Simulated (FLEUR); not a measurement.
# NaMoO2: a ladder in the k mesh

Aim: see how far the moments of NaMoO2 move with the k mesh, and what each rung costs.

Main program and level: FLEUR MaX-R8.1; PBE with U = 2.5 eV, J = 0.5 eV on Mo d (around mean field); all-electron FLAPW, Dirac cores, scalar-relativistic bands.

### 1. Set-up

The structure is trigonal, space group R-3m (No. 166). Conventional cell: a = 3.234 Å, b = 3.234 Å, c = 15.658 Å, α = 90.00°, β = 90.00°, γ = 120.00°. Nearest to Na lie 6 O at 2.42 Å. Nearest to Mo lie 6 O at 2.15 Å. O has 3 Mo at 2.15 Å and 3 Na at 2.42 Å nearest. Farther neighbours and most contacts between anions are not listed.

The cell comes from a database of computed structures and need not be the stable phase.

### 2. Rung 1 (mesh 2×2×2), start ferro +

The ladder starts at a coarse mesh; cost grows with the number of points.

inpgen writes inp.xml from crystal.txt; cutoffs, mixing, functional, smearing and local orbitals are then set in the file. The k list default-1 (kpts.xml, not shown) is a Γ-centred 2×2×2 mesh; where the ranks do not divide the number of points, some are split in two of half the weight.

inp.xml reads:

```
<?xml version="1.0" encoding="UTF-8" standalone="no"?>
<fleurInput fleurInputVersion="0.39">
   <comment>
      NaMoO2
   </comment>
   <calculationSetup>
      <cutoffs Kmax="4.2" Gmax="12.6" GmaxXC="12.6" numbands="0"/>
      <scfLoop itmax="130" minDistance="0.0001" maxIterBroyd="15" imix="Anderson" alpha="0.05" precondParam="0.0" spinf="2.0" sdNocoIR="T"/>
      <coreElectrons ctail="T" frcor="F" kcrel="0" coretail_lmax="0"/>
      <xcFunctional name="pbe" relativisticCorrections="F"/>
      <magnetism jspins="2"/>
      <soc l_soc="F" theta="0.0" phi="0.0" spav="F"/>
      <expertModes spex="0" secvar="F"/>
      <geometryOptimization l_f="F" forcealpha="1.0" forcemix="BFGS" epsdisp="0.00001" epsforce="0.00001"/>
      <ldaU l_linMix="F" mixParam="0.05" spinf="1.0"/>
   </calculationSetup>
   <cell>
      <bzIntegration valenceElectrons="35.0" mode="hist" fermiSmearingEnergy="0.00110248">
         <kPointListSelection listName="default-1"/>
         <xi:include xmlns:xi="http://www.w3.org/2001/XInclude" href="kpts.xml"> </xi:include>
      </bzIntegration>
      <xi:include xmlns:xi="http://www.w3.org/2001/XInclude" href="sym.xml"> </xi:include>
      <bulkLattice scale="1.0">
         <bravaisMatrix>
            <row-1>    3.0552627072300593     1.7639567465205421     9.8630793282319598</row-1>
            <row-2>   -3.0552627072300593     1.7639567465205421     9.8630793282319598</row-2>
            <row-3>    0.0000000000000000    -3.5279134928710087     9.8630793282508584</row-3>
         </bravaisMatrix>
      </bulkLattice>
   </cell>
   <atomSpecies>
      <species name="Sodium (Na)" element="Na" atomicNumber="11">
         <mtSphere radius="2.8" gridPoints="925" logIncrement="0.012"/>
         <atomicCutoffs lmax="10" lnonsphr="8"/>
         <electronConfig flipSpins="F">
            <coreConfig>(1s1/2)</coreConfig>
            <valenceConfig>(2s1/2) (2p1/2) (2p3/2) (3s1/2)</valenceConfig>
            <stateOccupation state="(3s1/2)" spinUp="0.500000" spinDown="0.500000"/>
         </electronConfig>
         <energyParameters s="3" p="3" d="3" f="4"/>
         <lo type="SCLO" l="0" n="2" eDeriv="0"/>
         <lo type="SCLO" l="1" n="2" eDeriv="0"/>
      </species>
      <species name="Molybdenum2.000" element="Mo" atomicNumber="42">
         <mtSphere radius="2.53" gridPoints="837" logIncrement="0.015"/>
         <atomicCutoffs lmax="10" lnonsphr="8"/>
         <electronConfig flipSpins="F">
            <coreConfig>(1s1/2) (2s1/2) (2p1/2) (2p3/2) (3s1/2) (3p1/2) (3p3/2) (3d3/2) (3d5/2)</coreConfig>
            <valenceConfig>(4s1/2) (4p1/2) (4p3/2) (5s1/2) (4d3/2) (4d5/2)</valenceConfig>
            <stateOccupation state="(5s1/2)" spinUp="0.5" spinDown="0.5"/>
            <stateOccupation state="(4d3/2)" spinUp="1.0" spinDown="1.0"/>
            <stateOccupation state="(4d5/2)" spinUp="2.5" spinDown="0.5"/>
         </electronConfig>
         <energyParameters s="5" p="5" d="4" f="4"/>
         <ldaU l="2" U="2.5" J="0.5" l_amf="T"/>
         <lo type="SCLO" l="0" n="4" eDeriv="0"/>
         <lo type="SCLO" l="1" n="4" eDeriv="0"/>
      </species>
      <species name="Oxygen (O)" element="O" atomicNumber="8">
         <mtSphere radius="1.43" gridPoints="473" logIncrement="0.022"/>
         <atomicCutoffs lmax="6" lnonsphr="4"/>
         <electronConfig flipSpins="F">
            <coreConfig>(1s1/2)</coreConfig>
            <valenceConfig>(2s1/2) (2p1/2) (2p3/2)</valenceConfig>
            <stateOccupation state="(2p1/2)" spinUp="0.666667" spinDown="0.666667"/>
            <stateOccupation state="(2p3/2)" spinUp="1.333333" spinDown="1.333333"/>
         </electronConfig>
         <energyParameters s="2" p="2" d="3" f="4"/>
      </species>
   </atomSpecies>
   <atomGroups>
      <atomGroup species="Sodium (Na)">
         <relPos label="                   1">1.000/2.000 1.000/2.000 1.000/2.000</relPos>
         <force calculate="T" relaxXYZ="TTT"/>
      </atomGroup>
      <atomGroup species="Molybdenum2.000">
         <relPos label="                   2">.0000000000 .0000000000 .0000000000</relPos>
         <force calculate="T" relaxXYZ="TTT"/>
      </atomGroup>
      <atomGroup species="Oxygen (O)">
         <relPos label="                   3">.2651039500 .2651039500 .2651039500</relPos>
         <relPos label="                   4">-.2651039500 -.2651039500 -.2651039500</relPos>
         <force calculate="T" relaxXYZ="TTT"/>
      </atomGroup>
   </atomGroups>
   <output dos="F" band="F" slice="F">
      <bandDOS minEnergy="-.5*Htr" maxEnergy="0.5*Htr" sigma="0.015" storeEVData="T"/>
      <plotting iplot="0" polar="F">
         <plot TwoD="T" vec1="  1.0  0.0  0.0" vec2="  0.0  1.0  0.0" vec3="  0.0  0.0  1.0" zero="  0.0  0.0  0.0" file="plot"/>
      </plotting>
      <moessbauerParams electricFieldGradient="F" isomerShift="F" coreHyperfine="F" valenceHyperfine="F"/>
   </output>
</fleurInput>
```

crystal.txt reads:

```
NaMoO2
&input film=F cartesian=F /
1.61677539801  0.93344571129  5.21931680990
-1.61677539801  0.93344571129  5.21931680990
0.00000000000  -1.86689142249  5.21931680991
1.8897261246
1.0 1.0 1.0

4
11 0.50000000000  0.50000000000  0.50000000000
42 0.00000000000  0.00000000000  0.00000000000 : 2.000
8 0.26510395000  0.26510395000  0.26510395000
8 0.73489605000  0.73489605000  0.73489605000

&kpt div1=2 div2=2 div3=2 gamma=T /
```

On the command line:

```bash
> OMP_NUM_THREADS=1 inpgen -f crystal.txt > inpgen.log  # inp.xml is then edited as shown
> OMP_NUM_THREADS=1 mpirun -n 4 fleur_MPI > fleur.log
```

The program printed:

```text
Welcome to FLEUR        (www.flapw.de)
      MaX-Release 8.1          (www.max-centre.eu)

 ========== k-point set info ==========
 Selected k-point list: default-1
 k-point list type: mesh
 2 x 2 x 2
 Number of k points: 4

 [... set-up left out ...]
 no density matrix found ... skipping LDA+U
 Reset of history
 Iteration:     1   Distance:      29.28026358 me/bohr^3
 Iteration:     2   Distance:      24.31998670 me/bohr^3
 Iteration:     3   Distance:      20.40528079 me/bohr^3
 Iteration:     4   Distance:      11.12495064 me/bohr^3
 Iteration:     5   Distance:      11.47834908 me/bohr^3
 Iteration:     6   Distance:       3.77178964 me/bohr^3
 Iteration:     7   Distance:       5.35847536 me/bohr^3
 Iteration:     8   Distance:       5.57867364 me/bohr^3
[... lines left out ...]
[... 110 iterations left out ...]
[... lines left out ...]
 Iteration:   125   Distance:       0.27908692 me/bohr^3
 Iteration:   126   Distance:       0.26713015 me/bohr^3
 Iteration:   127   Distance:       0.31973974 me/bohr^3
 Iteration:   128   Distance:       0.57338149 me/bohr^3
 Iteration:   129   Distance:       0.60655906 me/bohr^3
 Iteration:   130   Distance:       0.41115657 me/bohr^3

 ********************************************************************
 Run finished successfully
 Stop message:
   all done
 ********************************************************************

--- out.xml (last complete iteration) ---
<iteration numberForCurrentRun="  130" overallNumber="  130">
         [... left out ...]
         <bandgap value="0.0023919019" units="eV"/>
         <sumValenceSingleParticleEnergies value="-13.0841549187" units="Htr"/>
         <FermiEnergy value="0.3945470443" units="Htr"/>
         [... left out ...]
         <magneticMomentsInMTSpheres units="muBohr">
            <globalMagMoment atomType="1" vec="0.00000   0.00000   0.00411"/>
            <globalMagMoment atomType="2" vec="0.00000   0.00000  -0.06507"/>
            <globalMagMoment atomType="3" vec="0.00000   0.00000  -0.02281"/>
         </magneticMomentsInMTSpheres>
         [... left out ...]
         <totalEnergy value="    -4362.4614849800" units="Htr">
            <sumOfEigenvalues value="    -2561.0721567474">
               <coreElectrons value="-2547.9880018287"/>
               <valenceElectrons value="-13.0841549187"/>
            </sumOfEigenvalues>
         [... left out ...]
            <freeEnergy value="-4362.4621597600"/>
            <extrapolationTo0K value="-4362.4618223700"/>
         </totalEnergy>
         [... left out ...]
         <ldaUDensityMatrixConvergence>
            <distance spin="1" distance="0.030360"/>
            <distance spin="2" distance="0.037042"/>
         </ldaUDensityMatrixConvergence>
         <densityConvergence units="me/bohr^3">
            <chargeDensity spin="1" distance="0.1698312468"/>
            <chargeDensity spin="2" distance="0.2673295875"/>
            <overallChargeDensity distance="0.1776676686"/>
            <spinDensity distance="0.4111565652"/>
         </densityConvergence>
      </iteration>
```

Wall time 98 s (4 MPI ranks of Intel Xeon Platinum 8488C (Sapphire Rapids), shared host); peak memory 0.34 GiB.

The run stopped without converging, so none of its numbers is a property of the system.

After 130 cycles the density distance stands at 0.41 me/bohr³, above the threshold of 0.0001.

### 3. Rung 2 (mesh 4×4×4), start ferro +

The k list default-1 (kpts.xml, not shown) is a Γ-centred 4×4×4 mesh.

inp.xml is that of step 2.

crystal.txt: that of step 2 with these lines changed.

```diff
@@ -14,2 +14,2 @@
 
-&kpt div1=2 div2=2 div3=2 gamma=T /
+&kpt div1=4 div2=4 div3=4 gamma=T /
```

The program printed:

```text
[banner, memory and clock lines left out]
Welcome to FLEUR        (www.flapw.de)
      MaX-Release 8.1          (www.max-centre.eu)

 ========== k-point set info ==========
 Selected k-point list: default-1
 k-point list type: mesh
 0 x 0 x 0
 Number of k points: 16

 [... set-up left out ...]
 no density matrix found ... skipping LDA+U
 Reset of history
 Iteration:     1   Distance:      28.31643741 me/bohr^3
 Iteration:     2   Distance:      23.77140809 me/bohr^3
 Iteration:     3   Distance:      19.90655251 me/bohr^3
 Iteration:     4   Distance:      12.88829627 me/bohr^3
 Iteration:     5   Distance:      10.59306829 me/bohr^3
 Iteration:     6   Distance:      10.79671220 me/bohr^3
 Iteration:     7   Distance:       4.25361843 me/bohr^3
 Iteration:     8   Distance:       2.30878734 me/bohr^3
[... lines left out ...]
 Iteration:    21   Distance:       0.00910416 me/bohr^3
 Iteration:    22   Distance:       0.00192879 me/bohr^3
 Iteration:    23   Distance:       0.00073672 me/bohr^3
 Iteration:    24   Distance:       0.00088266 me/bohr^3
 Iteration:    25   Distance:       0.00027295 me/bohr^3
 Iteration:    26   Distance:       0.00004627 me/bohr^3

 ********************************************************************
 Run finished successfully
 Stop message:
   all done
 ********************************************************************

--- out.xml (last complete iteration) ---
<iteration numberForCurrentRun="   26" overallNumber="   26">
         [... left out ...]
         <bandgap value="0.7055105513" units="eV"/>
         <sumValenceSingleParticleEnergies value="-13.5256413212" units="Htr"/>
         <FermiEnergy value="0.3681794710" units="Htr"/>
         [... left out ...]
         <magneticMomentsInMTSpheres units="muBohr">
            <globalMagMoment atomType="1" vec="0.00000   0.00000   0.02217"/>
            <globalMagMoment atomType="2" vec="0.00000   0.00000   2.36246"/>
            <globalMagMoment atomType="3" vec="0.00000   0.00000   0.13160"/>
         </magneticMomentsInMTSpheres>
         [... left out ...]
         <totalEnergy value="    -4362.4682216031" units="Htr">
            <sumOfEigenvalues value="    -2561.4438418122">
               <coreElectrons value="-2547.9182004910"/>
               <valenceElectrons value="-13.5256413212"/>
            </sumOfEigenvalues>
         [... left out ...]
            <freeEnergy value="-4362.4682216031"/>
            <extrapolationTo0K value="-4362.4682216031"/>
         </totalEnergy>
         [... left out ...]
         <ldaUDensityMatrixConvergence>
            <distance spin="1" distance="0.000001"/>
            <distance spin="2" distance="0.000002"/>
         </ldaUDensityMatrixConvergence>
         <densityConvergence units="me/bohr^3">
            <chargeDensity spin="1" distance="0.0000262086"/>
            <chargeDensity spin="2" distance="0.0000265297"/>
            <overallChargeDensity distance="0.0000462728"/>
            <spinDensity distance="0.0000253032"/>
         </densityConvergence>
      </iteration>
```

Run time: 30 s. Hardware: 4 MPI ranks; peak memory 0.34 GiB.

Spin moment in the muffin-tin sphere by atom:

| atom | spin moment in the muffin-tin sphere (μB) |
| --- | --- |
| Na1 | 0.02 |
| Mo2 | 2.36 |
| O3 | 0.13 |
| O4 | 0.13 |

Numbers from this step:

* free energy: -118708.8078 eV
* program's band gap on this mesh (in a metal only a level spacing): 0.7055 eV
* magnetization: 3 μB
* final state: ferromagnetic

After 26 cycles the largest moment stands at 2.36 μB.

### 4. Rung 3 (mesh 6×6×6), start ferro +

The k list default-1 (kpts.xml, not shown) is a Γ-centred 6×6×6 mesh.

inp.xml is that of step 3.

crystal.txt: that of step 3 with these lines changed.

```diff
@@ -14,2 +14,2 @@
 
-&kpt div1=4 div2=4 div3=4 gamma=T /
+&kpt div1=6 div2=6 div3=6 gamma=T /
```

The program printed:

```text
[banner, memory and clock lines left out]
Welcome to FLEUR        (www.flapw.de)
      MaX-Release 8.1          (www.max-centre.eu)

 ========== k-point set info ==========
 Selected k-point list: default-1
 k-point list type: mesh
 6 x 6 x 6
 Number of k points: 32

 [... set-up left out ...]
 no density matrix found ... skipping LDA+U
 Reset of history
 Iteration:     1   Distance:      28.59299107 me/bohr^3
 Iteration:     2   Distance:      23.91033004 me/bohr^3
 Iteration:     3   Distance:      19.84834589 me/bohr^3
 Iteration:     4   Distance:      18.00419705 me/bohr^3
[...]
[... left out ...]
            <freeEnergy value="-4362.4684142315"/>
            <extrapolationTo0K value="-4362.4684142315"/>
         </totalEnergy>
         [... left out ...]
         <ldaUDensityMatrixConvergence>
            <distance spin="1" distance="0.000001"/>
            <distance spin="2" distance="0.000001"/>
         </ldaUDensityMatrixConvergence>
         <densityConvergence units="me/bohr^3">
            <chargeDensity spin="1" distance="0.0000292292"/>
            <chargeDensity spin="2" distance="0.0000244692"/>
            <overallChargeDensity distance="0.0000314921"/>
            <spinDensity distance="0.0000437541"/>
         </densityConvergence>
      </iteration>
```

It took 39 s on 4 MPI ranks; peak memory 0.34 GiB; 2.6 min of CPU time.

This step gave:

```yaml
free_energy: -118708.8130 eV
program_s_band_gap_on_this_mesh_in_a_metal_only_a_level_spacing: 0.6752 eV
magnetization: 3 μB
final_state: ferromagnetic
largest_moment: 2.360 μB
```

The largest moment is that of rung 2, at 1.3 times its CPU time.

### 5. Rung 4 (mesh 8×8×8), start ferro +

The k list default-1 (kpts.xml, not shown) is a Γ-centred 8×8×8 mesh.

inp.xml is that of step 4.

crystal.txt: that of step 4 with these lines changed.

```diff
@@ -14,2 +14,2 @@
 
-&kpt div1=6 div2=6 div3=6 gamma=T /
+&kpt div1=8 div2=8 div3=8 gamma=T /
```

The program printed:

```text
[banner, memory and clock lines left out]
Welcome to FLEUR        (www.flapw.de)
      MaX-Release 8.1          (www.max-centre.eu)

 ========== k-point set info ==========
 Selected k-point list: default-1
 k-point list type: mesh
 0 x 0 x 0
 Number of k points: 68

 [... set-up left out ...]
 no density matrix found ... skipping LDA+U
 Reset of history
 Iteration:     1   Distance:      28.44707424 me/bohr^3
 Iteration:     2   Distance:      23.91637365 me/bohr^3
 Iteration:     3   Distance:      19.95311127 me/bohr^3
 Iteration:     4   Distance:      14.57147519 me/bohr^3
[...]
[... left out ...]
            <freeEnergy value="-4362.4683520146"/>
            <extrapolationTo0K value="-4362.4683520146"/>
         </totalEnergy>
         [... left out ...]
         <ldaUDensityMatrixConvergence>
            <distance spin="1" distance="0.000000"/>
            <distance spin="2" distance="0.000000"/>
         </ldaUDensityMatrixConvergence>
         <densityConvergence units="me/bohr^3">
            <chargeDensity spin="1" distance="0.0000112564"/>
            <chargeDensity spin="2" distance="0.0000091125"/>
            <overallChargeDensity distance="0.0000152655"/>
            <spinDensity distance="0.0000136548"/>
         </densityConvergence>
      </iteration>
```

Elapsed: 74 s, on 4 MPI ranks; peak memory 0.35 GiB; 4.9 min of CPU time.

This step gave:

| Property | Result |
| --- | --- |
| free energy | -118708.8113 eV |
| program's band gap on this mesh (in a metal only a level spacing) | 0.6801 eV |
| magnetization | 3 μB |
| final state | ferromagnetic |
| largest moment | 2.360 μB |

The largest moment is that of rung 3, at 1.9 times its CPU time.

### 6. Rung 5 (mesh 10×10×10), start ferro +

The k list default-1 (kpts.xml, not shown) is a Γ-centred 10×10×10 mesh.

inp.xml is that of step 5.

crystal.txt: that of step 5 with these lines changed.

```diff
@@ -14,2 +14,2 @@
 
-&kpt div1=8 div2=8 div3=8 gamma=T /
+&kpt div1=10 div2=10 div3=10 gamma=T /
```

The program printed:

```text
[banner, memory and clock lines left out]
Welcome to FLEUR        (www.flapw.de)
      MaX-Release 8.1          (www.max-centre.eu)

 ========== k-point set info ==========
 Selected k-point list: default-1
 k-point list type: mesh
 10 x 10 x 10
 Number of k points: 116

 [... set-up left out ...]
 no density matrix found ... skipping LDA+U
 Reset of history
 Iteration:     1   Distance:      28.52833361 me/bohr^3
 Iteration:     2   Distance:      23.81398503 me/bohr^3
 Iteration:     3   Distance:      19.92391822 me/bohr^3
[...]
[... left out ...]
            <freeEnergy value="-4362.4682909028"/>
            <extrapolationTo0K value="-4362.4682909028"/>
         </totalEnergy>
         [... left out ...]
         <ldaUDensityMatrixConvergence>
            <distance spin="1" distance="0.000007"/>
            <distance spin="2" distance="0.000002"/>
         </ldaUDensityMatrixConvergence>
         <densityConvergence units="me/bohr^3">
            <chargeDensity spin="1" distance="0.0000622846"/>
            <chargeDensity spin="2" distance="0.0000573763"/>
            <overallChargeDensity distance="0.0000934185"/>
            <spinDensity distance="0.0000749387"/>
         </densityConvergence>
      </iteration>
```

It took 95 s on 4 MPI ranks; peak memory 0.36 GiB.

Read from the output:

```yaml
free_energy: -118708.8096 eV
program_s_band_gap_on_this_mesh_in_a_metal_only_a_level_spacing: 0.6787 eV
magnetization: 3 μB
final_state: ferromagnetic
largest_moment: 2.360 μB
```

The largest moment is that of rung 4, at 1.3 times its CPU time.

### 7. The rungs together

Ladder, by row:

| rung | mesh | state from the first start | moment, first (μB) | CPU time (s), all starts |
| --- | --- | --- | --- | --- |
| 2 | 4x4x4 | ferromagnetic | 2.362 | 118.2 |
| 3 | 6x6x6 | ferromagnetic | 2.36 | 155.3 |
| 4 | 8x8x8 | ferromagnetic | 2.36 | 296.4 |
| 5 | 10x10x10 | ferromagnetic | 2.36 | 381 |

### 8. What came out

| Property | Result |
| --- | --- |
| range of the moment in the table, first start | 2.36 to 2.36 μB |
| range of CPU time | 2 min to 6.4 min |
| first rung from which all stay within 0.03 μB of the last | 2 |

**Reading.** From rung 2 on the result stays within 0.0026 μB of the last rung, inside the margin of 0.03 μB set for it, at 31 % of the last rung's cost. Rung 1 gave no finished run and is missing from the table. Only the parallel order fits this cell, so the ladder says nothing of other orders.

[Logs and program files are shortened in this print: banners, set-up blocks, solver, clock and traceback lines can be left out without a mark of their own.]

[Logs are printed without paths, hosts, clocks, repeated set-up lines and the standing remarks that a program may print on its own settings, such as how far it seeks lower states.]

[Hosts, paths, dates, database ids (printed as entryN), source tags and the programs' standing remarks are cut or masked in the printed files.]

[Where a cell is said to come from a database of computed structures, the database is the Materials Project.]
